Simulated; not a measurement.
**The complex V_Mg-V_H in MgH2 (P4_2/mnm) at charge −1**

Wanted: the geometry of V_Mg-V_H at charge −1 in MgH2 (P4_2/mnm), and the states that it brings. We take a cell of 72 host atoms with 1 Mg and 1 H taken out.

Program: an electronic-structure code. Level of theory: plane-wave PAW DFT, PBEsol; relaxation and single points of a defect supercell at fixed charge in a uniform background. Results are calculated unless marked as measured.

### Step 1. The structure

The cell holds 70 atoms: 23 Mg and 47 H. Its edges and angles: a = 8.954 Å, b = 8.954 Å, c = 9.023 Å, α = 90.0°, β = 90.0°, γ = 90.0°. It derives from MgH2 (space group P4_2/mnm). Nearest the centre at fractional (0.576, 0.576, 0.667): H28 at 2.17 Å, H48 at 2.17 Å, H54 at 2.17 Å, H34 at 2.17 Å, Mg61 at 2.67 Å, Mg67 at 2.67 Å, H15 at 2.89 Å, H65 at 3.16 Å. The cell carries charge −1.

As a file:

```xyz
70
Lattice="8.9544 0.0000 0.0000 0.0000 8.9544 0.0000 0.0000 0.0000 9.0232" Properties=species:S:1:pos:R:3 pbc="T T T"
Mg    2.2386    2.2386    1.5039
Mg    0.0000    0.0000    0.0000
H     3.1141    3.1141    0.0000
H     3.6017    0.8755    1.5039
H     1.3631    1.3631    0.0000
H     0.8755    3.6017    1.5039
Mg    2.2386    2.2386    4.5116
Mg    0.0000    0.0000    3.0077
H     3.1141    3.1141    3.0077
H     3.6017    0.8755    4.5116
H     1.3631    1.3631    3.0077
H     0.8755    3.6017    4.5116
Mg    2.2386    2.2386    7.5194
Mg    0.0000    0.0000    6.0155
H     3.1141    3.1141    6.0155
H     3.6017    0.8755    7.5194
H     1.3631    1.3631    6.0155
H     0.8755    3.6017    7.5194
Mg    2.2386    6.7158    1.5039
Mg    0.0000    4.4772    0.0000
H     3.1141    7.5913    0.0000
H     3.6017    5.3527    1.5039
H     1.3631    5.8403    0.0000
H     0.8755    8.0789    1.5039
Mg    2.2386    6.7158    4.5116
Mg    0.0000    4.4772    3.0077
H     3.1141    7.5913    3.0077
H     3.6017    5.3527    4.5116
H     1.3631    5.8403    3.0077
H     0.8755    8.0789    4.5116
Mg    2.2386    6.7158    7.5194
Mg    0.0000    4.4772    6.0155
H     3.1141    7.5913    6.0155
H     3.6017    5.3527    7.5194
H     1.3631    5.8403    6.0155
H     0.8755    8.0789    7.5194
Mg    6.7158    2.2386    1.5039
Mg    4.4772    0.0000    0.0000
H     7.5913    3.1141    0.0000
H     8.0789    0.8755    1.5039
H     5.8403    1.3631    0.0000
H     5.3527    3.6017    1.5039
Mg    6.7158    2.2386    4.5116
Mg    4.4772    0.0000    3.0077
H     7.5913    3.1141    3.0077
H     8.0789    0.8755    4.5116
H     5.8403    1.3631    3.0077
H     5.3527    3.6017    4.5116
Mg    6.7158    2.2386    7.5194
Mg    4.4772    0.0000    6.0155
H     7.5913    3.1141    6.0155
H     8.0789    0.8755    7.5194
H     5.8403    1.3631    6.0155
H     5.3527    3.6017    7.5194
Mg    6.7158    6.7158    1.5039
Mg    4.4772    4.4772    0.0000
H     7.5913    7.5913    0.0000
H     8.0789    5.3527    1.5039
H     5.8403    5.8403    0.0000
H     5.3527    8.0789    1.5039
Mg    6.7158    6.7158    4.5116
Mg    4.4772    4.4772    3.0077
H     7.5913    7.5913    3.0077
H     8.0789    5.3527    4.5116
H     5.8403    5.8403    3.0077
H     5.3527    8.0789    4.5116
Mg    6.7158    6.7158    7.5194
H     7.5913    7.5913    6.0155
H     8.0789    5.3527    7.5194
H     5.3527    8.0789    7.5194
```

Screening for the image-charge correction: ε∞ = (4.16, 4.16, 4.21), ε0 = (11.89, 11.89, 8.50), from a response run on this crystal (DFPT, PBEsol) at that run's own cell.

The cell's shortest repeat is 9.0 Å.

The total moment is held at 2 μB.

### Step 2. Geometry, PBEsol

Each atom starts 0.05 Å or so off its site in a random direction: a symmetric start keeps its symmetry, and would miss off-centre moves and Jahn–Teller distortions. Forces are taken at one point at (¼, ¼, ¼). The cell holds 1 electron more than the neutral one, with a uniform background that keeps it neutral on the whole. The moment is locked at 2 μB to get this spin state; other moments, where tried, are runs of their own.

A first try with fixed occupations did not converge (60 cycles in all, 51 s). This run has a Fermi–Dirac width of 0.01 eV.

qm1_M2.relax_smeared/input.yaml

```yaml
crystal:
  lattice:
    - [4.47718515, 0.0, 0.0]
    - [0.0, 4.47718515, 0.0]
    - [0.0, 0.0, 3.0077407]
  atoms:
    - { symbol: Mg, position: [0.5, 0.5, 0.5] }
    - { symbol: Mg, position: [0.0, 0.0, 0.0] }
    - { symbol: H, position: [0.69554375, 0.69554375, 0.0] }
    - { symbol: H, position: [0.80445625, 0.19554375, 0.5] }
    - { symbol: H, position: [0.30445625, 0.30445625, 0.0] }
    - { symbol: H, position: [0.19554375, 0.80445625, 0.5] }
  supercell: [2, 2, 3]
  defects: [{ vacancy: 67 }, { vacancy: 70 }]
total_charge: -1
basis:
  ecutwfc: 420
  xc_grid: 2
hamiltonian:
  xc: pbesol
kpoints:
  mp_grid: { grid: [1, 1, 1], shift: [0.25, 0.25, 0.25] }
magnetization:
  spin_polarized: true
  initial_magnetization: 2
  spin_locking: { lock_magnetization: hard }
scf:
  occupations: { method: fermi_dirac, width: 0.01 }
  max_iter: 60
output:
  forces: true
  charged_corrections:
    epsilon: [4.16, 4.16, 4.21]
    static_epsilon: [11.89, 11.89, 8.5]
    defect_position: [0.576114, 0.576114, 0.666667]
relax:
  f_tol: 0.02
  max_steps: 80
  random_displacement: { amplitude: 0.05, seed: 6937 }
checkpoint:
  write: "../qm1_M2.relax_smeared.run"
  compress: false
  write_wavefunctions: true
  write_every: 100000
```

Launch:

```console
$ dft run input.yaml --threads 4 --pin off --max-ram 7536MiB --backend cpu --events-out ev --progress --plain --runs-dir out
```

Numbers of over 12 decimals in the logs are rounded to 6 here.

Log:

```text
[... repeated set-up lines and file paths are left out, and long positions are rounded to six places ...]
Engine: dft, aarch64-unknown-linux-gnu
Pseudopotentials: kind: paw
Pseudopotential: Mg, paw, valence charge 10, recommended cutoff 420 eV (normal), Mg.paw
Pseudopotential: H, paw, valence charge 1, recommended cutoff 420 eV (normal), H.paw
Functional definition: PBEsol
  exchange = pbesol_x
  correlation = pbesol_c
Crystal: 70 atoms, lattice volume = 723.489 Å³
Basis set: ecut = 420 eV, 14111 PW (Γ), exchange–correlation on 120×120×128 points (8 copies of the dense FFT grid, shifted against one another)
Bands: 210, of which v1, the nominal top of the filled ones, is band 139 counted from 1 (138 counted from 0)
Symmetry: 1 space group operations
k-points: 1
Non-local potential: Mg, projectors of the file, l = 0: 3, l = 1: 2, l = 2: 1
Non-local potential: H, projectors of the file, l = 0: 2, l = 1: 1
PAW form: soft (Blöchl's): semilocal exchange-correlation on the pseudo side does not see the compensation charge
PAW frozen core: Mg, regenerated for the run's functional, and the local potential with it (the file was generated under x = pbe(κ = 0.804, μ = 0.219515), c = pbe(β = 0.066725))
PAW one-centre angular grid: Mg, 110 points (default); XC on 64 Gauss nodes
PAW one-centre angular grid: H, 110 points (default); XC on 64 Gauss nodes
Initial density: superposition of atomic densities (chi_scale 0.1, normalization cell, long waves kept (reshape's long-wave potential 0.02 eV rms))
Starting moments: Σ|m| = 2 μB on 70 of 70 sites
Initial wavefunctions: pseudopotential atomic-orbital guess
Functional: x = pbesol(κ = 0.804, μ = 0.123457), c = pbesol(β = 0.046)
SCF iter   1: F=—  HF=-44731.430234 eV  |F-HF|=—  |Δ(HF+E_count)|=         —  Δρ=4.08e-2 (↑4.08e-2 ↓3.98e-2)  dr2=4.22e1  dr2_m=1.98e-1  M=2.000 μB ∫|m|=2.013 μB  β_m=0.30  ethr=3.10e-3  ⟨swp⟩=6.0  Hψ=1671  notcnv=0  defer=62
preconditioner: auto → Resta (q_TF=auto, 2.326 Å⁻¹)  ε∞=2.7  [insulator: Δε(μ)=0.117 eV  Ē_g=10.362 eV  σ=0.010 eV  W_gap=0.99  n_scr=170 (ndim 8)  ℏωp=13.4 eV  f_vac=0.002  D(μ)=0.59/eV (n_scr^D=0)  ε∞_Penn≈2.7]
spin=Collinear: Resta preconditioning applied to the charge; magnetization (m = ρ↑ − ρ↓) channel mixes plain (no charge-response kernel on spin).
SCF iter   2: F=—  HF=-44722.973076 eV  |F-HF|=—  |Δ(HF+E_count)|=    8.46e0  Δρ=2.75e-2 (↑2.73e-2 ↓2.75e-2)  dr2=2.09e1  dr2_m=1.66e-1  M=2.000 μB ∫|m|=2.017 μB  β_m=0.58  ethr=3.10e-3  ⟨swp⟩=3.0  Hψ=592  notcnv=0  defer=128
SCF iter   3: F=—  HF=-44717.640303 eV  |F-HF|=—  |Δ(HF+E_count)|=    5.33e0  Δρ=1.84e-2 (↑6.52e-3 ↓1.84e-2)  dr2=8.67e0  dr2_m=3.54e-1  M=2.000 μB ∫|m|=2.082 μB  β_m=0.49  ethr=3.10e-3  ⟨swp⟩=5.5  Hψ=421  notcnv=0  defer=129
SCF iter   4: F=—  HF=-44716.220546 eV  |F-HF|=—  |Δ(HF+E_count)|=    1.42e0  Δρ=1.31e-2 (↑2.87e-3 ↓1.31e-2)  dr2=3.70e0  dr2_m=2.31e-1  M=2.000 μB ∫|m|=2.080 μB  β_m=0.74  ethr=3.10e-3  ⟨swp⟩=2.0  Hψ=494  notcnv=0  defer=131
SCF iter   5: F=—  HF=-44715.611493 eV  |F-HF|=—  |Δ(HF+E_count)|=   6.09e-1  Δρ=8.36e-3 (↑1.13e-3 ↓8.36e-3)  dr2=1.38e0  dr2_m=1.11e-1  M=2.000 μB ∫|m|=2.035 μB  β_m=0.87  ethr=1.33e-3  ⟨swp⟩=2.5  Hψ=433  notcnv=0  defer=132
SCF iter   6: F=—  HF=-44715.580372 eV  |F-HF|=—  |Δ(HF+E_count)|=   3.11e-2  Δρ=7.69e-3 (↑8.93e-4 ↓7.69e-3)  dr2=1.32e0  dr2_m=8.86e-2  M=2.000 μB ∫|m|=2.055 μB  β_m=0.70  ethr=4.97e-4  ⟨swp⟩=1.5  Hψ=392  notcnv=0  defer=132
SCF iter   7: F=—  HF=-44715.568359 eV  |F-HF|=—  |Δ(HF+E_count)|=   1.20e-2  Δρ=6.14e-3 (↑5.04e-4 ↓6.14e-3)  dr2=8.12e-1  dr2_m=6.28e-2  M=2.000 μB ∫|m|=2.050 μB  β_m=0.58  ethr=4.76e-4  ⟨swp⟩=2.0  Hψ=317  notcnv=0  defer=132
SCF iter   8: F=—  HF=-44715.536139 eV  |F-HF|=—  |Δ(HF+E_count)|=   3.22e-2  Δρ=4.59e-3 (↑2.86e-4 ↓4.59e-3)  dr2=4.59e-1  dr2_m=3.49e-2  M=2.000 μB ∫|m|=2.037 μB  β_m=0.44  ethr=2.92e-4  ⟨swp⟩=1.0  Hψ=386  notcnv=0  defer=132
SCF iter   9: F=—  HF=-44715.519094 eV  |F-HF|=—  |Δ(HF+E_count)|=   1.70e-2  Δρ=1.67e-3 (↑2.45e-4 ↓1.67e-3)  dr2=5.52e-2  dr2_m=4.60e-3  M=2.000 μB ∫|m|=2.030 μB  β_m=0.65  ethr=1.65e-4  ⟨swp⟩=1.5  Hψ=290  notcnv=0  defer=132
SCF iter  10: F=—  HF=-44715.528345 eV  |F-HF|=—  |Δ(HF+E_count)|=   9.25e-3  Δρ=4.27e-3 (↑1.15e-4 ↓4.27e-3)  dr2=3.91e-1  dr2_m=3.04e-2  M=2.000 μB ∫|m|=2.038 μB  β_m=0.54  ethr=1.98e-5  ⟨swp⟩=2.5  Hψ=333  notcnv=0  defer=132  recentre
SCF iter  11: F=—  HF=-44715.517486 eV  |F-HF|=—  |Δ(HF+E_count)|=   1.09e-2  Δρ=2.12e-3 (↑1.02e-4 ↓2.12e-3)  dr2=9.87e-2  dr2_m=7.27e-3  M=2.000 μB ∫|m|=2.032 μB  β_m=0.58  ethr=1.98e-5  ⟨swp⟩=2.0  Hψ=332  notcnv=0  defer=132
SCF iter  12: F=—  HF=-44715.516205 eV  |F-HF|=—  |Δ(HF+E_count)|=   1.28e-3  Δρ=8.01e-4 (↑5.97e-5 ↓8.01e-4)  dr2=1.32e-2  dr2_m=1.05e-3  M=2.000 μB ∫|m|=2.031 μB  β_m=0.52  ethr=1.98e-5  ⟨swp⟩=1.0  Hψ=386  notcnv=0  defer=132
SCF iter  13: F=—  HF=-44715.516087 eV  |F-HF|=—  |Δ(HF+E_count)|=   1.18e-4  Δρ=5.91e-4 (↑2.45e-5 ↓5.91e-4)  dr2=7.41e-3  dr2_m=5.84e-4  M=2.000 μB ∫|m|=2.031 μB  β_m=0.76  ethr=4.73e-6  ⟨swp⟩=1.0  Hψ=288  notcnv=0  defer=132
SCF iter  14: F=—  HF=-44715.516128 eV  |F-HF|=—  |Δ(HF+E_count)|=   4.17e-5  Δρ=6.70e-4 (↑1.33e-5 ↓6.70e-4)  dr2=9.83e-3  dr2_m=7.45e-4  M=2.000 μB ∫|m|=2.031 μB  β_m=0.67  ethr=2.66e-6  ⟨swp⟩=1.0  Hψ=354  notcnv=0  defer=132
SCF iter  15: F=—  HF=-44715.515939 eV  |F-HF|=—  |Δ(HF+E_count)|=   1.89e-4  Δρ=3.27e-5 (↑5.40e-6 ↓3.27e-5)  dr2=2.12e-5  dr2_m=1.68e-6  M=2.000 μB ∫|m|=2.031 μB  β_m=0.84  ethr=2.66e-6  ⟨swp⟩=1.0  Hψ=288  notcnv=0  defer=132
SCF iter  16: F=—  HF=-44715.515938 eV  |F-HF|=—  |Δ(HF+E_count)|=   1.18e-6  Δρ=2.51e-5 (↑1.67e-6 ↓2.51e-5)  dr2=1.37e-5  dr2_m=1.01e-6  M=2.000 μB ∫|m|=2.031 μB  β_m=0.89  ethr=3.60e-9  ⟨swp⟩=3.0  Hψ=805  notcnv=0
SCF iter  17: F=—  HF=-44715.515938 eV  |F-HF|=—  |Δ(HF+E_count)|=   1.93e-7  Δρ=1.49e-5 (↑4.54e-7 ↓1.49e-5)  dr2=4.93e-6  dr2_m=3.66e-7  M=2.000 μB ∫|m|=2.031 μB  β_m=0.81  ethr=3.60e-9  ⟨swp⟩=2.5  Hψ=707  notcnv=0
SCF iter  18: F=—  HF=-44715.515938 eV  |F-HF|=—  |Δ(HF+E_count)|=   3.08e-8  Δρ=7.20e-6 (↑4.46e-7 ↓7.20e-6)  dr2=1.01e-6  dr2_m=7.91e-8  M=2.000 μB ∫|m|=2.031 μB  β_m=0.51  ethr=1.77e-9  ⟨swp⟩=2.0  Hψ=463  notcnv=0
SCF iter  19: F=-44715.515938 eV  HF=-44715.515938 eV  |F-HF|=8.13e-9  |Δ(HF+E_count)|=   5.40e-8  Δρ=7.84e-7 (↑1.24e-7 ↓7.84e-7)  dr2=1.18e-8  dr2_m=9.93e-10  M=2.000 μB ∫|m|=2.031 μB  ethr=3.62e-10  ⟨swp⟩=1.5  Hψ=449  notcnv=0
SCF 1 converged in 19 iterations: F = -44715.515938 eV  dr2 = 1.18e-8
  greatest PAW one-centre occupation: 1.000 electrons in one spin orbital (limit 2), on the Mg atom at site 60 (counted from 0), in its partial waves of l = 0
[...]
relax step   9: F+E_penalty+E_count = -44716.42766536 eV  Δ(F+E_penalty+E_count) = -1.279e-1 eV  max|allowed force component| = 6.437e-1 eV/Å  Δτ_max = 0.1950 Å  (5 SCF iters, dr2 threshold 2.46e-5 eV, accepted)
relax step  10: F+E_penalty+E_count = -44716.65141389 eV  Δ(F+E_penalty+E_count) = -2.237e-1 eV  max|allowed force component| = 9.946e-1 eV/Å  Δτ_max = 0.1941 Å  (6 SCF iters, dr2 threshold 1.00e-4 eV, accepted)
relax step  11: F+E_penalty+E_count = -44716.87200901 eV  Δ(F+E_penalty+E_count) = -2.206e-1 eV  max|allowed force component| = 8.557e-1 eV/Å  Δτ_max = 0.1951 Å  (6 SCF iters, dr2 threshold 1.00e-4 eV, accepted)
relax step  12: F+E_penalty+E_count = -44716.92951964 eV  Δ(F+E_penalty+E_count) = -5.751e-2 eV  max|allowed force component| = 3.631e-1 eV/Å  Δτ_max = 0.1922 Å  (5 SCF iters, dr2 threshold 1.00e-4 eV, accepted)
relax step  13: F+E_penalty+E_count = -44716.97183534 eV  Δ(F+E_penalty+E_count) = -4.232e-2 eV  max|allowed force component| = 1.924e-1 eV/Å  Δτ_max = 0.1949 Å  (6 SCF iters, dr2 threshold 2.37e-5 eV, accepted)
relax step  14: F+E_penalty+E_count = -44716.97007231 eV  Δ(F+E_penalty+E_count) = +1.763e-3 eV  max|allowed force component| = 1.051e-1 eV/Å  Δτ_max = 0.2000 Å  (6 SCF iters, dr2 threshold 6.66e-6 eV, rejected (line search))
relax step  15: F+E_penalty+E_count = -44716.98964249 eV  Δ(F+E_penalty+E_count) = -1.781e-2 eV  max|allowed force component| = 6.516e-2 eV/Å  Δτ_max = 0.0969 Å  (7 SCF iters, accepted)
relax step  16: F+E_penalty+E_count = -44716.99254473 eV  Δ(F+E_penalty+E_count) = -2.902e-3 eV  max|allowed force component| = 2.193e-2 eV/Å  Δτ_max = 0.0846 Å  (6 SCF iters, dr2 threshold 4.87e-7 eV, accepted)
SCF iter   1: F=—  HF=-44716.993308 eV  |F-HF|=—  |Δ(HF+E_count)|=         —  Δρ=2.89e-4 (↑2.78e-4 ↓2.89e-4)  dr2=1.75e-3  dr2_m=7.67e-6  M=2.000 μB ∫|m|=2.049 μB  β_m=0.30  ethr=5.74e-6  ⟨swp⟩=5.5  Hψ=998  notcnv=0  defer=130
SCF iter   2: F=—  HF=-44716.993090 eV  |F-HF|=—  |Δ(HF+E_count)|=   2.18e-4  Δρ=2.06e-4 (↑1.97e-4 ↓2.06e-4)  dr2=8.96e-4  dr2_m=3.99e-6  M=2.000 μB ∫|m|=2.049 μB  β_m=0.65  ethr=6.30e-7  ⟨swp⟩=1.0  Hψ=484  notcnv=0  defer=130
SCF iter   3: F=—  HF=-44716.992848 eV  |F-HF|=—  |Δ(HF+E_count)|=   2.41e-4  Δρ=1.07e-5 (↑1.07e-5 ↓1.04e-5)  dr2=3.81e-6  dr2_m=3.21e-8  M=2.000 μB ∫|m|=2.049 μB  β_m=0.77  ethr=3.22e-7  ⟨swp⟩=2.0  Hψ=384  notcnv=0  defer=130
SCF iter   4: F=—  HF=-44716.992862 eV  |F-HF|=—  |Δ(HF+E_count)|=   1.40e-5  Δρ=3.38e-6 (↑3.28e-6 ↓3.38e-6)  dr2=2.62e-7  dr2_m=3.62e-9  M=2.000 μB ∫|m|=2.049 μB  β_m=0.89  ethr=1.37e-9  ⟨swp⟩=2.0  Hψ=522  notcnv=0  defer=130
SCF iter   5: F=-44716.992862 eV  HF=-44716.992862 eV  |F-HF|=1.67e-9  |Δ(HF+E_count)|=   9.42e-8  Δρ=5.03e-7 (↑5.01e-7 ↓5.03e-7)  dr2=8.32e-9  dr2_m=8.75e-11  M=2.000 μB ∫|m|=2.049 μB  ethr=3.60e-11  ⟨swp⟩=3.0  Hψ=984  notcnv=0
SCF 17 converged in 5 iterations: F = -44716.992862 eV  dr2 = 8.32e-9
relax step  17: F+E_penalty+E_count = -44716.99286243 eV  Δ(F+E_penalty+E_count) = -3.177e-4 eV  max|allowed force component| = 5.306e-3 eV/Å  Δτ_max = 0.0152 Å  (5 SCF iters, accepted)
NSCF: frozen V_eff on 1 k-points
the band table was solved once a step of the walk had ended and its energy, with any forces and stress, was formed, with the checks that follow a solve (1828 applications of the Hamiltonian). They found nothing against the state; [...]
SCF converged after 5 iterations
Magnetization: 2.0000 μB (140.0000 up, 138.0000 down)
Absolute magnetization: 2.0489 μB (∫|ρ↑−ρ↓|, with the PAW one-centre terms)
Spin contamination: 0.0047 ħ² per cell (⟨S²⟩ above its minimum at these occupations)
Per-site moments (μB) at R_I (Å): [(0.00162234, 0.787304), (0.00154234, 0.793241), (0.00152602, 0.787304), [... 67 left out ...]
Free energy (F): -44716.992862 eV
Harris-Foulkes:  -44716.992862 eV  (|F-HF|=1.67e-9)
Internal energy: -44716.992862 eV  (E = F + TS)
E sigma→0 (E₀):  -44716.992862 eV
Fermi energy:    4.684856 (↑ 5.002536, ↓ 3.309746) eV
--- Per-component energies (eV) ---
  E_band       = -8662.976937
  E_kinetic    = 2396.883822
  E_local      = -40312.361764  (includes V_loc(G=0)·N_el)
  E_nonlocal   = 2270.853014
  E_hartree    = 14514.543123
  E_xc         = -1088.075550
  E_vxc        = -1414.218159  (∫ρ·V_xc dr)
  E_paw        = -6484.937739  (= ΣΔE_a)
  E_vpaw       = -633.161581  (= ΣTr[D̂ρ^β])
  E_aug_tail   = -0.059036  (compensation charges beyond the density's cutoff)
  E_ewald      = -16015.192564
  E_core_change = 1.353832  (= ΣΔE_core)
  E_smearing   = -0.000000  (= −TS)
  E_closure    = -0.000000  (closes the sum)
  E_deformation_potential = -9.761151  (in the stress; not in F)
  Σ components = -44716.992862   (vs F -44716.992862, Δ=0.00e0)
--- Forces (eV/Å), atoms counted from 1 ---
  atom   1  Mg    -0.00035036    -0.00034004     0.00246678
  atom   2  Mg     0.00109496     0.00030258     0.00109953
  [... 12 atoms left out ...]
  atom  15  H      0.00082959     0.00038848     0.00428172
  [... 12 atoms left out ...]
  atom  28  H      0.00026042     0.00135874    -0.00258793
  [... 5 atoms left out ...]
  atom  34  H      0.00281684     0.00230828    -0.00122715
  [... 13 atoms left out ...]
  atom  48  H      0.00291058     0.00219006     0.00127181
  [... 5 atoms left out ...]
  atom  54  H      0.00094684     0.00046789     0.00066057
  [... 4 atoms left out ...]
  atom  59  H      0.00058911     0.00136770    -0.00085749
  [... 1 atom left out ...]
  atom  61  Mg     0.00210352     0.00301550    -0.00382591
  atom  62  Mg    -0.00120715    -0.00047848    -0.00135467
  [... 2 atoms left out ...]
  atom  65  H     -0.00143569    -0.00174455     0.00530637
  [... 1 atom left out ...]
  atom  67  Mg    -0.00158116     0.00027625    -0.00080808
  [... 3 atoms left out ...]
  max |Σ_I F_I| component: 1.96e-5 eV/Å
--- Charged-cell corrections in eV (Makov–Payne, q = -1.000 e, ε = [11.890, 11.890, 8.500]) ---
  F (periodic)     = -44716.992862  (uncorrected; the corrections below are reported, never added to it)
  E_corr1          = +0.211756  (monopole, q²α_M/2ε̄L, of the cell on which ε is isotropic)
  F Makov-Payne    = -44716.781107  (F + E_corr1; no measured alignment; for a localised charge, not one spread in a band: unchecked)
  no potential alignment in this run, which stands beside a crystal: run the host's input off dft write-host-input, and read the two finished runs by dft place-levels (neither reads a slab, a wire or a sheet, whose cell leaves a vacuum)
--- Band table (eV) ---
  k-point 0 ↑: bands = ["-71.8906", "-71.8783", "-71.8249", "-71.6735", [... 202 left out ...] "12.5924", "12.6032", "12.6286", "12.7638"]
  k-point 0 ↓: bands = ["-71.8794", "-71.8701", "-71.8094", "-71.6724", [... 202 left out ...] "12.6583", "12.7023", "12.7360", "12.8679"]
--- Relaxed structure (17 steps of the walk, 16 accepted, 0 SCFs on fresh bases) ---
  F+E_penalty+E_count = -44716.99286243 eV   max|allowed force component| = 5.306e-3 eV/Å
  atoms:
    - { symbol: Mg, position: [0.250278, 0.251155, 0.164793] }
    - { symbol: Mg, position: [0.001025, -0.002786, -0.001516] }
    [... 12 atoms left out ...]
    - { symbol: H, position: [0.351729, 0.417454, 0.630262] }
    [... 12 atoms left out ...]
    - { symbol: H, position: [0.359735, 0.488870, 0.567812] }
    [... 5 atoms left out ...]
    - { symbol: H, position: [0.395990, 0.604047, 0.842994] }
    [... 13 atoms left out ...]
    - { symbol: H, position: [0.602504, 0.403231, 0.487315] }
    [... 5 atoms left out ...]
    - { symbol: H, position: [0.600103, 0.394479, 0.840142] }
    [... 4 atoms left out ...]
    - { symbol: H, position: [0.654587, 0.653244, 0.001925] }
    [... 1 atom left out ...]
    - { symbol: Mg, position: [0.743533, 0.744092, 0.501277] }
    - { symbol: Mg, position: [0.506921, 0.493610, 0.331482] }
    [... 2 atoms left out ...]
    - { symbol: H, position: [0.646141, 0.658834, 0.329379] }
    [... 1 atom left out ...]
    - { symbol: Mg, position: [0.742849, 0.743954, 0.830069] }
    [... 3 atoms left out ...]
```

Elapsed: 3.2 min, on 4 threads of Arm Neoverse V1, shared host; peak memory 1.8 GiB; 13 min of CPU time.

(Continued in part 2 of 2.)

[Logs are printed without paths, hosts, clocks, repeated set-up lines and the standing remarks that a program may print on its own settings, such as how far it seeks lower states.]

[Hosts, paths, dates, database ids (printed as entryN), source tags and the programs' standing remarks are cut or masked in the printed files.]

[A defect's name tells the site on which it was built; relaxed atoms can leave that site.]

[For some hosts the program warned that the k-mesh of the response run may be too coarse for force constants and the static dielectric constant; such warnings are not shown here.]
